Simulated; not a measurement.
# The vacancy V_Zn in ZnSe (F-43m) at charge +1

Aim: the structure, spin and electronic states of V_Zn in ZnSe (F-43m) with charge +1. The model is a cell of 54 host atoms with 1 Zn taken out.

Calculated with an electronic-structure code; plane-wave PAW DFT, r2SCAN; relaxation and single points of a defect supercell at fixed charge in a uniform background.

**1. The structure**

The cell holds 53 atoms: 26 Zn and 27 Se. Cell: a = 12.017 Å, b = 12.017 Å, c = 12.017 Å, α = 60.0°, β = 60.0°, γ = 60.0°. It derives from ZnSe (space group F-43m). Nearest the centre at fractional (0.333, 0.667, 0.667): Se30 at 2.45 Å, Se34 at 2.45 Å, Se35 at 2.45 Å, Se18 at 2.45 Å, Zn50 at 4.01 Å, Zn46 at 4.01 Å, Zn52 at 4.01 Å, Zn29 at 4.01 Å. The cell carries charge +1.

Known beforehand: the electronic dielectric constant, 7.48, and the static one, 10.54, computed on the host (DFPT, PBEsol, on the r2SCAN cell), and a cell off the functional's own equilibrium shifts the ionic part.

The cell's shortest repeat is 12.0 Å.

The total moment is held at 3 μB.

**2. Relaxing the atoms, r2SCAN**

Random displacements of about 0.05 Å break the site symmetry at the start, so that the relaxation can reach a distorted minimum if there is one. Forces are taken at one point at (¼, ¼, ¼). The cell holds 1 electron fewer than the neutral one, with a uniform background that keeps it neutral on the whole. The moment is locked at 3 μB to get this spin state; other moments, where tried, are runs of their own.

The input, qp1_M3.relax/input.yaml:

```yaml
crystal:
  lattice:
    - [0.0, 8.4973275, 8.4973275]
    - [8.4973275, 0.0, 8.4973275]
    - [8.4973275, 8.4973275, 0.0]
  atoms:
    - { symbol: Zn, position: [0.0, 0.0, 0.0] }
    - { symbol: Se, position: [0.08333333, 0.08333333, 0.08333333] }
    - { symbol: Zn, position: [0.0, 0.0, 0.33333333] }
    - { symbol: Se, position: [0.08333333, 0.08333333, 0.41666667] }
    - { symbol: Zn, position: [0.0, 0.0, 0.66666667] }
    - { symbol: Se, position: [0.08333333, 0.08333333, 0.75] }
    - { symbol: Zn, position: [0.0, 0.33333333, 0.0] }
    - { symbol: Se, position: [0.08333333, 0.41666667, 0.08333333] }
    - { symbol: Zn, position: [0.0, 0.33333333, 0.33333333] }
    - { symbol: Se, position: [0.08333333, 0.41666667, 0.41666667] }
    - { symbol: Zn, position: [0.0, 0.33333333, 0.66666667] }
    - { symbol: Se, position: [0.08333333, 0.41666667, 0.75] }
    - { symbol: Zn, position: [0.0, 0.66666667, 0.0] }
    - { symbol: Se, position: [0.08333333, 0.75, 0.08333333] }
    - { symbol: Zn, position: [0.0, 0.66666667, 0.33333333] }
    - { symbol: Se, position: [0.08333333, 0.75, 0.41666667] }
    - { symbol: Zn, position: [0.0, 0.66666667, 0.66666667] }
    - { symbol: Se, position: [0.08333333, 0.75, 0.75] }
    - { symbol: Zn, position: [0.33333333, 0.0, 0.0] }
    - { symbol: Se, position: [0.41666667, 0.08333333, 0.08333333] }
    - { symbol: Zn, position: [0.33333333, 0.0, 0.33333333] }
    - { symbol: Se, position: [0.41666667, 0.08333333, 0.41666667] }
    - { symbol: Zn, position: [0.33333333, 0.0, 0.66666667] }
    - { symbol: Se, position: [0.41666667, 0.08333333, 0.75] }
    - { symbol: Zn, position: [0.33333333, 0.33333333, 0.0] }
    - { symbol: Se, position: [0.41666667, 0.41666667, 0.08333333] }
    - { symbol: Zn, position: [0.33333333, 0.33333333, 0.33333333] }
    - { symbol: Se, position: [0.41666667, 0.41666667, 0.41666667] }
    - { symbol: Zn, position: [0.33333333, 0.33333333, 0.66666667] }
    - { symbol: Se, position: [0.41666667, 0.41666667, 0.75] }
    - { symbol: Zn, position: [0.33333333, 0.66666667, 0.0] }
    - { symbol: Se, position: [0.41666667, 0.75, 0.08333333] }
    - { symbol: Zn, position: [0.33333333, 0.66666667, 0.33333333] }
    - { symbol: Se, position: [0.41666667, 0.75, 0.41666667] }
    - { symbol: Se, position: [0.41666667, 0.75, 0.75] }
    - { symbol: Zn, position: [0.66666667, 0.0, 0.0] }
    - { symbol: Se, position: [0.75, 0.08333333, 0.08333333] }
    - { symbol: Zn, position: [0.66666667, 0.0, 0.33333333] }
    - { symbol: Se, position: [0.75, 0.08333333, 0.41666667] }
    - { symbol: Zn, position: [0.66666667, 0.0, 0.66666667] }
    - { symbol: Se, position: [0.75, 0.08333333, 0.75] }
    - { symbol: Zn, position: [0.66666667, 0.33333333, 0.0] }
    - { symbol: Se, position: [0.75, 0.41666667, 0.08333333] }
    - { symbol: Zn, position: [0.66666667, 0.33333333, 0.33333333] }
    - { symbol: Se, position: [0.75, 0.41666667, 0.41666667] }
    - { symbol: Zn, position: [0.66666667, 0.33333333, 0.66666667] }
    - { symbol: Se, position: [0.75, 0.41666667, 0.75] }
    - { symbol: Zn, position: [0.66666667, 0.66666667, 0.0] }
    - { symbol: Se, position: [0.75, 0.75, 0.08333333] }
    - { symbol: Zn, position: [0.66666667, 0.66666667, 0.33333333] }
    - { symbol: Se, position: [0.75, 0.75, 0.41666667] }
    - { symbol: Zn, position: [0.66666667, 0.66666667, 0.66666667] }
    - { symbol: Se, position: [0.75, 0.75, 0.75] }
  host:
    repeats: [3, 3, 3]
    atoms:
      - { symbol: Zn, position: [0.0, 0.0, 0.0] }
      - { symbol: Se, position: [0.25, 0.25, 0.25] }
total_charge: 1
basis:
  ecutwfc: 500
  xc_grid: 2
hamiltonian:
  xc: r2scan
  pseudopotentials: { kind: paw, paw: { folder: soft_1 } }
kpoints:
  mp_grid: { grid: [1, 1, 1], shift: [0.25, 0.25, 0.25] }
magnetization:
  spin_polarized: true
  initial_magnetization: 3
  spin_locking: { lock_magnetization: hard }
scf:
  occupations: { method: fixed }
  max_iter: 100
output:
  forces: true
  charged_corrections:
    epsilon: 7.48
    static_epsilon: 10.54
    defect_position: [0.333333, 0.666667, 0.666667]
relax:
  f_tol: 0.02
  max_steps: 80
  random_displacement: { amplitude: 0.05, seed: 4562 }
checkpoint:
  write: "../qp1_M3.relax.run"
  compress: false
  write_wavefunctions: true
  write_every: 100000
```

The run is started by

```bash
> dft run input.yaml --threads 6 --pin off --max-ram 37683MiB --backend cuda --events-out ev --progress --plain --runs-dir out
```

Numbers of over 12 decimals in the logs are rounded to 6 here.

What it wrote:

```text
[... repeated set-up lines and file paths are left out, and long positions are rounded to six places ...]
Warning: This run holds its total moment fixed (magnetization.spin_locking.lock_magnetization: hard) and mixes its density by anderson or broyden (scf.mixing.algorithm, typed or taken by auto). [...]
Engine: dft, x86_64-unknown-linux-gnu
Pseudopotentials: kind: paw
Pseudopotential: Zn, paw, valence charge 12, recommended cutoff 500 eV (meta_gga), soft_1/Zn.paw
Pseudopotential: Se, paw, valence charge 16, recommended cutoff 500 eV (meta_gga), soft_1/Se.paw
Functional definition: r2SCAN
  parameter k0 = 0.174
  parameter k1 = 0.065
  parameter a1 = 4.9479
  exchange = r2scan_x(k0 = k0, k1 = k1, a1 = a1)
  correlation = r2scan_c
device memory: the entry about to start is reckoned to put 10.1 GiB on a device that reports 51.4 GiB free
GPU FFT provider: cuFFT
GPU libraries: cuBLAS 13.8.2, cuFFT 12.4.0, cuSOLVER 12.3.4
Crystal: 53 atoms, lattice volume = 1227.092 Å³
Basis set: ecut = 500 eV, 30923 PW (Γ), exchange–correlation on 180×180×180 points (8 copies of the dense FFT grid, shifted against one another)
Bands: 448, of which v1, the nominal top of the filled ones, is band 372 counted from 1 (371 counted from 0)
Symmetry: 1 space group operations
k-points: 1
Non-local potential: Zn, projectors of the file, l = 0: 2, l = 1: 2, l = 2: 3, l = 3: 1
Non-local potential: Se, projectors of the file, l = 0: 2, l = 1: 2, l = 2: 3, l = 3: 1
PAW form: soft (Blöchl's): semilocal exchange-correlation on the pseudo side does not see the compensation charge
PAW frozen core: Zn, regenerated for the run's functional (the file was generated under x = pbe(κ = 0.804, μ = 0.219515), c = pbe(β = 0.066725))
PAW frozen core: Se, regenerated for the run's functional (the file was generated under x = pbe(κ = 0.804, μ = 0.219515), c = pbe(β = 0.066725))
PAW one-centre angular grid: Zn, 590 points (default); XC on 160 Gauss nodes
PAW one-centre angular grid: Se, 590 points (default); XC on 160 Gauss nodes
Initial density: superposition of atomic densities (chi_scale 0.1, normalization cell, long waves kept (reshape's long-wave potential 0.19 eV rms))
Starting moments: Σ|m| = 3 μB on 53 of 53 sites
Initial wavefunctions: pseudopotential atomic-orbital guess
GPU buffer pool allocated for 729000 grid points (all kernels)
GPU transforms: local potential and band sums: pruned to the plane-wave sphere, on 90×90×90
Functional: x = r2scan, c = r2scan; τ floored in thin density (d = 2e-4 eV/Å³)
SCF iter   1: F=—  HF=-234431.970257 eV  |F-HF|=—  |Δ(HF+E_count)|=         —  Δρ=4.11e-2 (↑3.58e-2 ↓4.11e-2)  dr2=4.27e1  dr2_τ=5.16e-2  dr2_m=5.42e-1  M=3.000 μB ∫|m|=3.059 μB  β_m=1.20  ethr=3.10e-3  ⟨swp⟩=4.0  Hψ=2996  notcnv=0  defer=138
preconditioner: auto → Resta (q_TF=auto, 2.509 Å⁻¹)  ε∞=4.2  [insulator: Δε(μ)=0.325 eV  Ē_g=12.807 eV  n_scr=330 (ndim 8)  ℏωp=23.1 eV  f_vac=0.062  ε∞_Penn≈4.2]
spin=Collinear: Resta preconditioning applied to the charge; magnetization (m = ρ↑ − ρ↓) channel mixes plain (no charge-response kernel on spin).
SCF iter   2: F=—  HF=-234423.987463 eV  |F-HF|=—  |Δ(HF+E_count)|=    7.98e0  Δρ=1.98e-2 (↑1.98e-2 ↓1.90e-2)  dr2=1.29e1  dr2_τ=1.65e-2  dr2_m=1.41e-2  M=3.000 μB ∫|m|=3.332 μB  β_m=1.20  ethr=3.10e-3  ⟨swp⟩=2.0  Hψ=1429  notcnv=0  defer=142  κ⁻¹=1.0e0(r=1)
SCF iter   3: F=—  HF=-234421.770832 eV  |F-HF|=—  |Δ(HF+E_count)|=    2.22e0  Δρ=6.40e-3 (↑6.40e-3 ↓6.06e-3)  dr2=1.36e0  dr2_τ=4.04e-3  dr2_m=2.81e-2  M=3.000 μB ∫|m|=3.371 μB  β_m=1.20  ethr=1.74e-3  ⟨swp⟩=2.5  Hψ=1309  notcnv=0  defer=148  κ⁻¹=4.6e-2(r=2)
SCF iter   4: F=—  HF=-234421.684861 eV  |F-HF|=—  |Δ(HF+E_count)|=   8.60e-2  Δρ=6.10e-3 (↑3.79e-3 ↓6.10e-3)  dr2=1.73e0  dr2_τ=4.09e-3  dr2_m=6.83e-2  M=3.000 μB ∫|m|=3.382 μB  β_m=1.20  ethr=1.83e-4  ⟨swp⟩=2.5  Hψ=1426  notcnv=0  defer=149  κ⁻¹=3.4e-2(r=3)
SCF iter   5: F=—  HF=-234421.750412 eV  |F-HF|=—  |Δ(HF+E_count)|=   6.56e-2  Δρ=5.88e-3 (↑3.66e-3 ↓5.88e-3)  dr2=1.79e0  dr2_τ=3.39e-3  dr2_m=5.38e-2  M=3.000 μB ∫|m|=3.390 μB  β_m=1.20  ethr=1.83e-4  ⟨swp⟩=2.0  Hψ=967  notcnv=0  defer=145  κ⁻¹=7.7e-4(r=4)
SCF iter   6: F=—  HF=-234421.724420 eV  |F-HF|=—  |Δ(HF+E_count)|=   2.60e-2  Δρ=4.91e-3 (↑3.46e-3 ↓4.91e-3)  dr2=1.18e0  dr2_τ=1.95e-3  dr2_m=3.00e-2  M=3.000 μB ∫|m|=3.372 μB  β_m=1.20  ethr=1.83e-4  ⟨swp⟩=2.0  Hψ=1014  notcnv=0  defer=149  κ⁻¹=6.6e-4(r=5)
SCF iter   7: F=—  HF=-234422.084777 eV  |F-HF|=—  |Δ(HF+E_count)|=   3.60e-1  Δρ=7.92e-3 (↑1.52e-3 ↓7.92e-3)  dr2=2.89e0  dr2_τ=8.63e-3  dr2_m=1.83e-1  M=3.000 μB ∫|m|=3.423 μB  β_m=1.20  ethr=1.58e-4  ⟨swp⟩=3.5  Hψ=1456  notcnv=0  defer=149  κ⁻¹=2.5e-4(r=6)
SCF iter   8: F=—  HF=-234422.134930 eV  |F-HF|=—  |Δ(HF+E_count)|=   5.02e-2  Δρ=7.39e-3 (↑1.25e-3 ↓7.39e-3)  dr2=2.65e0  dr2_τ=7.48e-3  dr2_m=1.55e-1  M=3.000 μB ∫|m|=3.440 μB  β_m=1.20  ethr=1.58e-4  ⟨swp⟩=2.0  Hψ=1001  notcnv=0  defer=148  κ⁻¹=2.2e-4(r=7)
SCF iter   9: F=—  HF=-234421.988462 eV  |F-HF|=—  |Δ(HF+E_count)|=   1.46e-1  Δρ=4.09e-3 (↑8.84e-4 ↓4.09e-3)  dr2=8.13e-1  dr2_τ=2.20e-3  dr2_m=4.88e-2  M=3.000 μB ∫|m|=3.354 μB  β_m=1.20  ethr=1.58e-4  ⟨swp⟩=3.0  Hψ=1217  notcnv=0  defer=148  κ⁻¹=2.0e-4(r=8)
SCF iter  10: F=—  HF=-234421.949574 eV  |F-HF|=—  |Δ(HF+E_count)|=   3.89e-2  Δρ=2.47e-3 (↑8.49e-4 ↓2.47e-3)  dr2=3.20e-1  dr2_τ=8.25e-4  dr2_m=1.59e-2  M=3.000 μB ∫|m|=3.310 μB  β_m=1.20  ethr=1.09e-4  ⟨swp⟩=2.0  Hψ=1302  notcnv=0  defer=148  κ⁻¹=2.7e-4(r=8)
SCF iter  11: F=—  HF=-234421.917313 eV  |F-HF|=—  |Δ(HF+E_count)|=   3.23e-2  Δρ=8.46e-4 (↑5.81e-4 ↓8.46e-4)  dr2=3.10e-2  dr2_τ=7.42e-5  dr2_m=1.17e-3  M=3.000 μB ∫|m|=3.295 μB  β_m=1.20  ethr=4.30e-5  ⟨swp⟩=2.5  Hψ=1324  notcnv=0  defer=149  κ⁻¹=2.3e-4(r=8)
SCF iter  12: F=—  HF=-234421.914941 eV  |F-HF|=—  |Δ(HF+E_count)|=   2.37e-3  Δρ=8.10e-4 (↑4.44e-4 ↓8.10e-4)  dr2=2.95e-2  dr2_τ=6.61e-5  dr2_m=1.09e-3  M=3.000 μB ∫|m|=3.301 μB  β_m=1.20  ethr=4.17e-6  ⟨swp⟩=2.0  Hψ=1198  notcnv=0  defer=149  κ⁻¹=2.4e-4(r=8)
SCF iter  13: F=—  HF=-234421.913423 eV  |F-HF|=—  |Δ(HF+E_count)|=   1.52e-3  Δρ=4.11e-4 (↑2.81e-4 ↓4.11e-4)  dr2=8.40e-3  dr2_τ=2.51e-5  dr2_m=4.38e-4  M=3.000 μB ∫|m|=3.299 μB  β_m=1.20  ethr=3.97e-6  ⟨swp⟩=2.0  Hψ=1203  notcnv=0  defer=149  κ⁻¹=6.6e-5(r=8)
SCF iter  14: F=—  HF=-234421.912408 eV  |F-HF|=—  |Δ(HF+E_count)|=   1.02e-3  Δρ=2.84e-4 (↑2.16e-4 ↓2.84e-4)  dr2=3.33e-3  dr2_τ=8.33e-6  dr2_m=1.22e-4  M=3.000 μB ∫|m|=3.295 μB  β_m=1.20  ethr=1.13e-6  ⟨swp⟩=2.0  Hψ=1294  notcnv=0  defer=149  κ⁻¹=4.4e-5(r=8)
[...]
SCF iter   8: F=—  HF=-234422.480475 eV  |F-HF|=—  |Δ(HF+E_count)|=   4.74e-6  Δρ=8.25e-6 (↑5.70e-6 ↓8.25e-6)  dr2=3.44e-6  dr2_τ=1.31e-8  dr2_m=1.27e-7  M=3.000 μB ∫|m|=3.313 μB  β_m=1.20  ethr=3.03e-9  ⟨swp⟩=2.0  Hψ=1249  notcnv=0  defer=141  κ⁻¹=7.7e-5(r=7)
SCF iter   9: F=—  HF=-234422.480476 eV  |F-HF|=—  |Δ(HF+E_count)|=   2.35e-7  Δρ=6.78e-6 (↑4.94e-6 ↓6.78e-6)  dr2=2.90e-6  dr2_τ=5.52e-9  dr2_m=5.44e-8  M=3.000 μB ∫|m|=3.313 μB  β_m=1.20  ethr=4.63e-10  ⟨swp⟩=2.0  Hψ=1204  notcnv=0  defer=141  κ⁻¹=1.2e-5(r=8)
SCF iter  10: F=—  HF=-234422.480476 eV  |F-HF|=—  |Δ(HF+E_count)|=   9.50e-8  Δρ=3.75e-6 (↑2.39e-6 ↓3.75e-6)  dr2=6.08e-7  dr2_τ=4.10e-9  dr2_m=3.67e-8  M=3.000 μB ∫|m|=3.313 μB  β_m=1.20  ethr=3.90e-10  ⟨swp⟩=2.0  Hψ=1419  notcnv=0  defer=141  κ⁻¹=7.8e-6(r=8)
SCF iter  11: F=—  HF=-234422.480476 eV  |F-HF|=—  |Δ(HF+E_count)|=   6.22e-8  Δρ=2.47e-6 (↑1.45e-6 ↓2.47e-6)  dr2=3.47e-7  dr2_τ=8.39e-10  dr2_m=1.19e-8  M=3.000 μB ∫|m|=3.313 μB  β_m=1.20  ethr=8.19e-11  ⟨swp⟩=2.0  Hψ=1243  notcnv=0  defer=141  κ⁻¹=9.0e-6(r=8)
SCF iter  12: F=—  HF=-234422.480476 eV  |F-HF|=—  |Δ(HF+E_count)|=   1.49e-8  Δρ=1.07e-6 (↑1.02e-6 ↓1.07e-6)  dr2=6.29e-8  dr2_τ=1.73e-10  dr2_m=1.66e-9  M=3.000 μB ∫|m|=3.313 μB  β_m=1.20  ethr=1.35e-11  ⟨swp⟩=2.0  Hψ=2633  notcnv=0  κ⁻¹=5.0e-5(r=8)
SCF iter  13: F=—  HF=-234422.480476 eV  |F-HF|=—  |Δ(HF+E_count)|=   2.81e-8  Δρ=7.93e-7 (↑5.82e-7 ↓7.93e-7)  dr2=2.34e-8  dr2_τ=8.10e-11  dr2_m=9.50e-10  M=3.000 μB ∫|m|=3.313 μB  β_m=1.20  ethr=8.46e-12  ⟨swp⟩=3.0  Hψ=2387  notcnv=0  κ⁻¹=1.5e-5(r=8)
SCF iter  14: F=-234422.480476 eV  HF=-234422.480476 eV  |F-HF|=2.79e-9  |Δ(HF+E_count)|=   1.16e-9  Δρ=5.39e-7 (↑5.09e-7 ↓5.39e-7)  dr2=1.22e-8  dr2_τ=2.34e-11  dr2_m=6.67e-11  M=3.000 μB ∫|m|=3.313 μB  ethr=3.15e-12  ⟨swp⟩=3.0  Hψ=2078  notcnv=0
SCF 12 converged in 14 iterations: F = -234422.480476 eV  dr2 = 1.22e-8
relax step  12: F+E_penalty+E_count = -234422.48047580 eV  Δ(F+E_penalty+E_count) = -9.795e-4 eV  max|allowed force component| = 9.452e-3 eV/Å  Δτ_max = 0.0097 Å  (14 SCF iters, accepted)
NSCF: frozen V_eff on 1 k-points
the band table was solved once a step of the walk had ended and its energy, with any forces and stress, was formed, with the checks that follow a solve (3949 applications of the Hamiltonian). They found nothing against the state; [...]
iter 1 solved again at ethr=1.67e-12 eV; its pass at ethr=3.10e-3 eV (dr2=1.24e-8 eV) is discarded
SCF iter   1: F=—  HF=-234422.480476 eV  |F-HF|=—  |Δ(HF+E_count)|=         —  Δρ=5.39e-7 (↑5.09e-7 ↓5.39e-7)  dr2=1.21e-8  dr2_τ=2.34e-11  dr2_m=6.75e-11  M=3.000 μB ∫|m|=3.313 μB  β_m=1.20  ethr=1.67e-12  ⟨swp⟩=2.0  Hψ=2986  notcnv=0
SCF iter   2: F=-234422.480476 eV  HF=-234422.480476 eV  |F-HF|=2.15e-9  |Δ(HF+E_count)|=   2.59e-9  Δρ=3.96e-7 (↑3.93e-7 ↓3.96e-7)  dr2=7.20e-9  dr2_τ=1.32e-11  dr2_m=3.50e-12  M=3.000 μB ∫|m|=3.313 μB  ethr=1.63e-12  ⟨swp⟩=2.0  Hψ=1647  notcnv=0
SCF 13 converged in 2 iterations: F = -234422.480476 eV  dr2 = 7.20e-9
NSCF: frozen V_eff on 1 k-points
the band table was solved once a step of the walk had ended and its energy, with any forces and stress, was formed, with the checks that follow a solve (3136 applications of the Hamiltonian). They found nothing against the state; [...]
SCF converged after 2 iterations
Stability not checked: this state was not tested for a lower state beside it, because the mixer in use, unlike msr1, does not test its closes by its own steps (another_mixer; see scf.mixing.algorithm and scf.lower_state_search)
Magnetization: 3.0000 μB (373.0000 up, 370.0000 down)
Absolute magnetization: 3.2716 μB (∫|ρ↑−ρ↓|, with the PAW one-centre terms)
Spin contamination: 0.0099 ħ² per cell (⟨S²⟩ above its minimum at these occupations)
Per-site moments (μB) at R_I (Å): [(0.00170813, 1.007126), (0.014500, 1.007126), (0.00205554, 1.007650), [... 50 left out ...]
Free energy (F): -234422.480476 eV
Harris-Foulkes:  -234422.480476 eV  (|F-HF|=2.15e-9)
Internal energy: -234422.480476 eV  (E = F + TS)
E sigma→0 (E₀):  -234422.480476 eV
Fermi energy:    5.954484 (↑ 5.964102, ↓ 5.821895) eV
--- Per-component energies (eV) ---
  E_band       = -11127.654740
  E_kinetic    = 6785.130925
  E_local      = -130186.627913  (includes V_loc(G=0)·N_el)
  E_nonlocal   = 11928.237459
  E_hartree    = 60418.614379
  E_xc         = -3984.340862
  E_vxc        = -3935.783673  (∫ρ·V_xc dr)
  E_paw        = -107654.325778  (= ΣΔE_a)
  E_vpaw       = -16752.440448  (= ΣTr[D̂ρ^β])
  E_aug_tail   = 0.001870  (compensation charges beyond the density's cutoff)
  E_vtau       = 196.598247  (kinetic-family band-sum trace: ∫τ·v_τ [+ j·A + Jᵃ·Aᵃ] dr)
  E_ewald      = -71676.773996
  E_core_change = -52.396559  (= ΣΔE_core)
  E_smearing   = -0.000000  (= −TS)
  E_closure    = -0.000000  (closes the sum)
  E_deformation_potential = 12.062926  (in the stress; not in F)
  Σ components = -234422.480476   (vs F -234422.480476, Δ=0.00e0)
--- Forces (eV/Å), atoms counted from 1 ---
  atom   1  Zn    -0.00431973    -0.00102326     0.00153699
  atom   2  Se     0.00218713     0.00324344     0.00171266
  [... 14 atoms left out ...]
  atom  17  Zn    -0.00537012    -0.00450747     0.00022271
  atom  18  Se     0.00119056    -0.00258371    -0.00470770
  [... 10 atoms left out ...]
  atom  29  Zn    -0.00252721    -0.00543254    -0.00535569
  atom  30  Se    -0.00139912     0.00488537    -0.00513423
  [... 2 atoms left out ...]
  atom  33  Zn     0.00222247    -0.00411637    -0.00299174
  atom  34  Se    -0.00574537    -0.00606030    -0.00075774
  atom  35  Se    -0.00207994    -0.00296741    -0.00706724
  [... 10 atoms left out ...]
  atom  46  Zn    -0.00400437    -0.00142071    -0.00083382
  [... 3 atoms left out ...]
  atom  50  Zn    -0.00072911    -0.00039743     0.00099793
  [... 1 atom left out ...]
  atom  52  Zn     0.00019123     0.00044034     0.00204753
  [... 1 atom left out ...]
  max |Σ_I F_I| component: 5.63e-4 eV/Å
--- Charged-cell corrections in eV (Makov–Payne, q = +1.000 e, ε = 10.540) ---
  F (periodic)     = -234422.480476  (uncorrected; the corrections below are reported, never added to it)
  E_corr1          = +0.184287  (monopole, q²α_M/2εL)
  F Makov-Payne    = -234422.296189  (F + E_corr1; no measured alignment; for a localised charge, not one spread in a band: unchecked)
  no potential alignment in this run, which stands beside a crystal: run the host's input off dft write-host-input, and read the two finished runs by dft place-levels (neither reads a slab, a wire or a sheet, whose cell leaves a vacuum)
--- Band table (eV) ---
  k-point 0 ↑: bands = ["-42.1831", "-42.1311", "-42.1311", "-41.9795", [... 440 left out ...] "14.1621", "14.1626", "14.2872", "14.3381"]
  k-point 0 ↓: bands = ["-42.0423", "-42.0172", "-42.0171", "-41.9509", [... 440 left out ...] "14.1840", "14.1845", "14.3126", "14.3702"]
--- Relaxed structure (12 steps of the walk, 9 accepted, 0 SCFs on fresh bases) ---
  F+E_penalty+E_count = -234422.48047580 eV   max|allowed force component| = 9.452e-3 eV/Å
  atoms:
    - { symbol: Zn, position: [1.08333547453644e-5, -9.951005671659228e-5, 9.359352171158978e-6] }
    - { symbol: Se, position: [0.082633, 0.082968, 0.083153] }
    [... 14 atoms left out ...]
    - { symbol: Zn, position: [0.002983, 0.667180, 0.667577] }
    - { symbol: Se, position: [0.084225, 0.749669, 0.749780] }
    [... 10 atoms left out ...]
    - { symbol: Zn, position: [0.334070, 0.336061, 0.667492] }
    - { symbol: Se, position: [0.416092, 0.417794, 0.749612] }
    [... 2 atoms left out ...]
    - { symbol: Zn, position: [0.334100, 0.667175, 0.336605] }
    - { symbol: Se, position: [0.416130, 0.749595, 0.418162] }
    - { symbol: Se, position: [0.421993, 0.755750, 0.755414] }
    [... 10 atoms left out ...]
    - { symbol: Zn, position: [0.663445, 0.335075, 0.666761] }
    [... 3 atoms left out ...]
    - { symbol: Zn, position: [0.663483, 0.666598, 0.335228] }
    [... 1 atom left out ...]
    - { symbol: Zn, position: [0.671684, 0.663814, 0.663730] }
    [... 1 atom left out ...]
```

Run time: 38 s. Hardware: 1 × NVIDIA H100 80GB HBM3 with 6 threads of AMD EPYC 7R13 (Zen 3), shared host; peak memory 3.3 GiB.

(Continued in part 2 of 2.)

[Logs are printed without paths, hosts, clocks, repeated set-up lines and the standing remarks that a program may print on its own settings, such as how far it seeks lower states.]

[Hosts, paths, dates, database ids (printed as entryN), source tags and the programs' standing remarks are cut or masked in the printed files.]

[A defect's name tells the site on which it was built; relaxed atoms can leave that site.]

[For some hosts the program warned that the k-mesh of the response run may be too coarse for force constants and the static dielectric constant; such warnings are not shown here.]
